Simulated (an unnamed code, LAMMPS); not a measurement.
# A frame of liquid 54SiO2-18Na2O-14BaO-14ZnO (mol %) from 2500 K (76 atoms): where an added charge goes

Does an extra electron or hole in a frame of liquid 54SiO2-18Na2O-14BaO-14ZnO (mol %) from 2500 K (76 atoms) stay spread out, or do the atoms trap it?

Program: the unnamed code. Level of theory: Kohn-Sham DFT, PBE, PAW (set soft_2), plane waves. Results are calculated unless marked as measured.

### 1. Starting point

The cell holds 76 atoms: 15 Si, 10 Na, 4 Ba, 4 Zn and 43 O. Its edges and angles: a = 11.053 Å, b = 11.053 Å, c = 11.053 Å, α = 90.0°, β = 90.0°, γ = 90.0°. 76 atoms (15 Si, 10 Na, 4 Ba, 4 Zn, 43 O) placed at random at 3.23 g/cm³, melted at 4000 K for 10 ps at fixed volume with the Morse and Coulomb pair potential with partial charges (Pedone, Malavasi, Menziani, Cormack and Segre, J. Phys. Chem. B 110, 11780 (2006)). Snapshot at the end of a hold of 10 ps at 2500 K and zero pressure.

Limits known from the start: The network of bonds at the start is that of the classical potential that made the cell, and needn't be the one that DFT or experiment would give. Only the Γ point is sampled, in a cell whose shortest periodic width is 11 Å. The levels lack spin–orbit coupling, which is large for the heavy elements here. The liquid is relaxed first, so the results are those of a frozen frame at zero temperature.

### 2. Single point at the start

A single point comes first, to see the forces before anything moves.

Contents of input.yaml:

```yaml
crystal:
  lattice:
    - [11.0529, 0.0, 0.0]
    - [0.0, 11.0529, 0.0]
    - [0.0, 0.0, 11.0529]
  atoms:
    - { symbol: Si, position: [0.7668, 0.58849, 0.33438] }
    - { symbol: Si, position: [0.98408, 0.79994, 0.90013] }
    - { symbol: Si, position: [0.48798, 0.89161, 0.97772] }
    - { symbol: Si, position: [0.24894, 0.84597, 0.27225] }
    - { symbol: Si, position: [0.67488, 0.21933, 0.92194] }
    - { symbol: Si, position: [0.09848, 0.3893, 0.15402] }
    - { symbol: Si, position: [0.32252, 0.59221, 0.10411] }
    - { symbol: Si, position: [0.95807, 0.92564, 0.15161] }
    - { symbol: Si, position: [0.28, 0.75727, 0.86122] }
    - { symbol: Si, position: [0.26093, 0.4274, 0.58817] }
    - { symbol: Si, position: [0.06545, 0.23735, 0.67615] }
    - { symbol: Si, position: [0.83684, 0.401, 0.798] }
    - { symbol: Si, position: [0.90085, 0.52706, 0.01121] }
    - { symbol: Si, position: [0.67674, 0.80347, 0.19113] }
    - { symbol: Si, position: [0.64446, 0.96467, 0.45764] }
    - { symbol: Na, position: [0.68804, 0.33379, 0.15464] }
    - { symbol: Na, position: [0.99593, 0.29436, 0.42629] }
    - { symbol: Na, position: [0.07591, 0.61445, 0.79861] }
    - { symbol: Na, position: [0.43726, 0.14561, 0.17579] }
    - { symbol: Na, position: [0.53258, 0.6044, 0.81077] }
    - { symbol: Na, position: [0.46558, 0.69966, 0.2951] }
    - { symbol: Na, position: [0.71404, 0.17581, 0.28257] }
    - { symbol: Na, position: [0.19068, 0.16951, 0.43694] }
    - { symbol: Na, position: [0.0704, 0.57016, 0.33389] }
    - { symbol: Na, position: [0.8168, 0.02728, 0.72992] }
    - { symbol: Ba, position: [0.58444, 0.35005, 0.49744] }
    - { symbol: Ba, position: [0.40472, 0.04777, 0.70392] }
    - { symbol: Ba, position: [0.04422, 0.86684, 0.47415] }
    - { symbol: Ba, position: [0.70186, 0.72123, 0.65348] }
    - { symbol: Zn, position: [0.30356, 0.68723, 0.57668] }
    - { symbol: Zn, position: [0.04777, 0.15796, 0.99356] }
    - { symbol: Zn, position: [0.69265, 0.99124, 0.93462] }
    - { symbol: Zn, position: [0.59657, 0.52927, 0.07554] }
    - { symbol: O, position: [0.77261, 0.44779, 0.32015] }
    - { symbol: O, position: [0.80482, 0.29097, 0.89636] }
    - { symbol: O, position: [0.68836, 0.66357, 0.21982] }
    - { symbol: O, position: [0.6514, 0.87296, 0.32282] }
    - { symbol: O, position: [0.96237, 0.47278, 0.13136] }
    - { symbol: O, position: [0.74374, 0.49576, 0.73882] }
    - { symbol: O, position: [0.09473, 0.17371, 0.80018] }
    - { symbol: O, position: [0.20593, 0.48811, 0.14294] }
    - { symbol: O, position: [0.33604, 0.37575, 0.47983] }
    - { symbol: O, position: [0.28411, 0.76936, 0.4132] }
    - { symbol: O, position: [0.53492, 0.89801, 0.52613] }
    - { symbol: O, position: [0.43507, 0.54526, 0.13511] }
    - { symbol: O, position: [0.96312, 0.66319, 0.98489] }
    - { symbol: O, position: [0.37149, 0.50532, 0.63985] }
    - { symbol: O, position: [0.31185, 0.6406, 0.96779] }
    - { symbol: O, position: [0.29237, 0.72852, 0.19957] }
    - { symbol: O, position: [0.29552, 0.75773, 0.73653] }
    - { symbol: O, position: [0.56109, 0.83028, 0.09589] }
    - { symbol: O, position: [0.08583, 0.33304, 0.28234] }
    - { symbol: O, position: [0.3223, 0.89183, 0.91886] }
    - { symbol: O, position: [0.99889, 0.90765, 0.01537] }
    - { symbol: O, position: [0.10006, 0.29438, 0.07201] }
    - { symbol: O, position: [0.93121, 0.3133, 0.6817] }
    - { symbol: O, position: [0.86875, 0.67083, 0.36546] }
    - { symbol: O, position: [0.18159, 0.3165, 0.66321] }
    - { symbol: O, position: [0.87981, 0.84488, 0.81437] }
    - { symbol: O, position: [0.72566, 0.15516, 0.03064] }
    - { symbol: O, position: [0.77552, 0.93231, 0.50707] }
    - { symbol: O, position: [0.56055, 0.82187, 0.8637] }
    - { symbol: O, position: [0.59743, 0.3232, 0.97566] }
    - { symbol: O, position: [0.08907, 0.11612, 0.57811] }
    - { symbol: O, position: [0.65787, 0.13241, 0.81664] }
    - { symbol: O, position: [0.303, 0.98213, 0.23996] }
    - { symbol: O, position: [0.76162, 0.52339, 0.02738] }
    - { symbol: O, position: [0.50922, 0.02229, 0.98321] }
    - { symbol: O, position: [0.06336, 0.85257, 0.23188] }
    - { symbol: O, position: [0.1167, 0.78935, 0.84463] }
    - { symbol: O, position: [0.94335, 0.47284, 0.88527] }
    - { symbol: O, position: [0.59289, 0.09244, 0.42333] }
    - { symbol: O, position: [0.81327, 0.87491, 0.15149] }
    - { symbol: O, position: [0.93978, 0.06316, 0.21287] }
    - { symbol: O, position: [0.66437, 0.59708, 0.44827] }
    - { symbol: O, position: [0.15436, 0.52733, 0.55145] }
kpoints:
  mp_grid: { grid: [1, 1, 1] }
hamiltonian:
  xc: pbe
scf:
  occupations: { method: fermi_dirac, width: 0.215 }
output:
  forces: true
```

Launch:

```bash
dft run input.yaml --threads 4 --pin off --max-ram 12288MiB --backend cpu --events-out ev --progress --plain --runs-dir out
```

Numbers of over 12 decimals in the logs are rounded to 6 here.

The log of the run:

```text
band count auto-derived: 341 (N_el = 496.0; filled up to band 248; 324 by the electrons, moments and atoms)
Engine: dft, x86_64-unknown-linux-gnu
Pseudopotentials: kind: paw
Pseudopotential: Si, paw, valence charge 4, recommended cutoff 420 eV (normal), Si.paw
Pseudopotential: Na, paw, valence charge 9, recommended cutoff 420 eV (normal), Na.paw
Pseudopotential: Ba, paw, valence charge 10, recommended cutoff 420 eV (normal), Ba.paw
Pseudopotential: Zn, paw, valence charge 12, recommended cutoff 420 eV (normal), Zn.paw
Pseudopotential: O, paw, valence charge 6, recommended cutoff 420 eV (normal), O.paw
[... 5 lines on functional and potentials left out ...]
Crystal: 76 atoms, lattice volume = 1350.295 Å³
Basis set: ecut = 420 eV, 26529 PW (Γ), exchange–correlation on 150×150×150 points (8 copies of the dense FFT grid, shifted against one another)
Bands: 341, of which v1, the nominal top of the filled ones, is band 248 counted from 1 (247 counted from 0)
Symmetry: 1 space group operations
Space group: P1 (ITA 1), of the structure as read, at distance tolerance 1.1e-4 Å
k-points: 1
[... 11 lines on functional and potentials left out ...]
Initial density: superposition of atomic densities (neutral atoms: chi_scale 0, normalization atom), corrected by the library's trained network
Initial wavefunctions: pseudopotential atomic-orbital guess
Functional: x = pbe(κ = 0.804, μ = 0.219515), c = pbe(β = 0.066725)
SCF iter   1: F=—  HF=-85917.627971 eV  |F-HF|=—  |Δ(HF+E_count)|=         —  Δρ=3.34e-3  dr2=2.71e-1  ethr=1.77e-3  ⟨swp⟩=10.0  Hψ=1931  notcnv=0  defer=11
preconditioner: auto → LDOS  [insulator: Δε(μ)=0.979 eV  Ē_g=15.103 eV  σ=0.215 eV  W_gap=0.79  n_scr=256 (ndim 8)  ℏωp=21.7 eV  f_vac=0.215  D(μ)=2.83/eV (n_scr^D=6)  ε∞_Penn≈3.1  β→1.0]
SCF iter   2: F=—  HF=-85917.694118 eV  |F-HF|=—  |Δ(HF+E_count)|=   6.61e-2  Δρ=4.89e-3  dr2=4.27e-1  ethr=5.47e-5  ⟨swp⟩=2.0  Hψ=688  notcnv=0  defer=24
SCF iter   3: F=—  HF=-85917.609099 eV  |F-HF|=—  |Δ(HF+E_count)|=   8.50e-2  Δρ=2.39e-3  dr2=7.23e-2  ethr=5.47e-5  ⟨swp⟩=2.0  Hψ=966  notcnv=0  defer=15
SCF iter   4: F=—  HF=-85917.594254 eV  |F-HF|=—  |Δ(HF+E_count)|=   1.48e-2  Δρ=7.51e-4  dr2=8.91e-3  ethr=1.46e-5  ⟨swp⟩=2.0  Hψ=481  notcnv=0  defer=15
SCF iter   5: F=—  HF=-85917.592783 eV  |F-HF|=—  |Δ(HF+E_count)|=   1.47e-3  Δρ=2.30e-4  dr2=1.03e-3  ethr=1.80e-6  ⟨swp⟩=2.0  Hψ=490  notcnv=0  defer=15
SCF iter   6: F=—  HF=-85917.592784 eV  |F-HF|=—  |Δ(HF+E_count)|=   1.35e-6  Δρ=1.05e-4  dr2=2.30e-4  ethr=2.09e-7  ⟨swp⟩=2.0  Hψ=492  notcnv=0  defer=15
SCF iter   7: F=—  HF=-85917.592793 eV  |F-HF|=—  |Δ(HF+E_count)|=   8.62e-6  Δρ=5.98e-5  dr2=7.73e-5  ethr=4.64e-8  ⟨swp⟩=2.0  Hψ=542  notcnv=0  defer=15
SCF iter   8: F=—  HF=-85917.590763 eV  |F-HF|=—  |Δ(HF+E_count)|=   2.03e-3  Δρ=2.98e-5  dr2=1.87e-5  ethr=1.56e-8  ⟨swp⟩=2.0  Hψ=580  notcnv=0  defer=16
SCF iter   9: F=—  HF=-85917.590769 eV  |F-HF|=—  |Δ(HF+E_count)|=   6.59e-6  Δρ=1.22e-5  dr2=2.68e-6  ethr=3.76e-9  ⟨swp⟩=2.0  Hψ=553  notcnv=0  defer=16
SCF iter  10: F=—  HF=-85917.590770 eV  |F-HF|=—  |Δ(HF+E_count)|=   6.95e-7  Δρ=6.52e-6  dr2=5.70e-7  ethr=5.40e-10  ⟨swp⟩=2.0  Hψ=553  notcnv=0  defer=16
SCF iter  11: F=-85917.590770 eV  HF=-85917.590770 eV  |F-HF|=1.28e-9  |Δ(HF+E_count)|=   5.72e-8  Δρ=2.41e-6  dr2=7.42e-8  ethr=2.02e-11  ⟨swp⟩=3.0  Hψ=1093  notcnv=0
SCF 1 converged in 11 iterations: F = -85917.590770 eV  dr2 = 7.42e-8
  greatest PAW one-centre occupation: 0.999 electrons in one spin orbital (limit 2), on the Na atom at site 17 (counted from 0), in its partial waves of l = 0
SCF converged after 11 iterations
Free energy (F): -85917.590770 eV
Harris-Foulkes:  -85917.590770 eV  (|F-HF|=1.28e-9)
Internal energy: -85916.946361 eV  (E = F + TS)
E sigma→0 (E₀):  -85917.268565 eV
Entropy (-TS):   -0.644409 eV (-8.479 meV/atom)
Fermi energy:    3.972739 eV
--- Per-component energies (eV) ---
  E_band       = -4040.027179
  E_kinetic    = 10667.380687
  E_local      = -51035.327353  (includes V_loc(G=0)·N_el)
  E_nonlocal   = 6291.609503
  E_hartree    = 19907.591231
  E_xc         = -5627.812049
  E_vxc        = -6020.967017  (∫ρ·V_xc dr)
  E_paw        = -45374.662524  (= ΣΔE_a)
  E_vpaw       = -3758.010250  (= ΣTr[D̂ρ^β])
  E_aug_tail   = 0.105415  (compensation charges beyond the density's cutoff)
  E_ewald      = -20745.831271
  E_smearing   = -0.644409  (= −TS)
  E_closure    = -0.000000  (closes the sum)
  Σ components = -85917.590770   (vs F -85917.590770, Δ=0.00e0)
--- Forces (eV/Å), atoms counted from 1 ---
  atom   1  Si    -4.97738239    -0.45559490     2.00072908
  atom   2  Si    -1.13567442     0.34624777     5.69469772
  atom   3  Si    -1.71742475    -6.92253826    -2.00137808
  atom   4  Si    -0.01548114     1.62886879    -0.06313145
  atom   5  Si     1.21982437     5.14224902    -0.11676605
  atom   6  Si    -2.67785853     9.09956106     7.42674543
  atom   7  Si   -15.63571255     4.54324732    -0.20538310
  atom   8  Si    -1.75005282     1.92159590     3.07693121
  atom   9  Si    -3.90056119     2.49461071    14.61655309
  atom  10  Si    -2.44020357     1.10068731    -0.52423866
  atom  11  Si    -2.07388503    -3.04520413     0.95678404
  atom  12  Si     2.42805096    -1.75716011     0.34995556
  atom  13  Si     1.87306422     2.23647069     1.51502141
  atom  14  Si     2.59995208     5.13003889     2.05529228
[...]
atom  75  O     -0.94285536    -0.20867049     0.71238281
  atom  76  O      0.18306633     1.07359706     0.29184382
  max |Σ_I F_I| component: 1.13e-4 eV/Å
```

Elapsed: 57 s, on 4 threads of Intel Xeon at 2.80GHz (Skylake/Cascade Lake), shared host; peak memory 1.7 GiB.

The r.m.s. force at the start is 3.1 eV/Å.

(Continued in part 2 of 6.)

[Logs are printed without paths, hosts, clocks, repeated set-up lines and the standing remarks that a program may print on its own settings, such as how far it seeks lower states.]

[Hosts, paths, dates, database ids (printed as entryN), source tags and the programs' standing remarks are cut or masked in the printed files.]
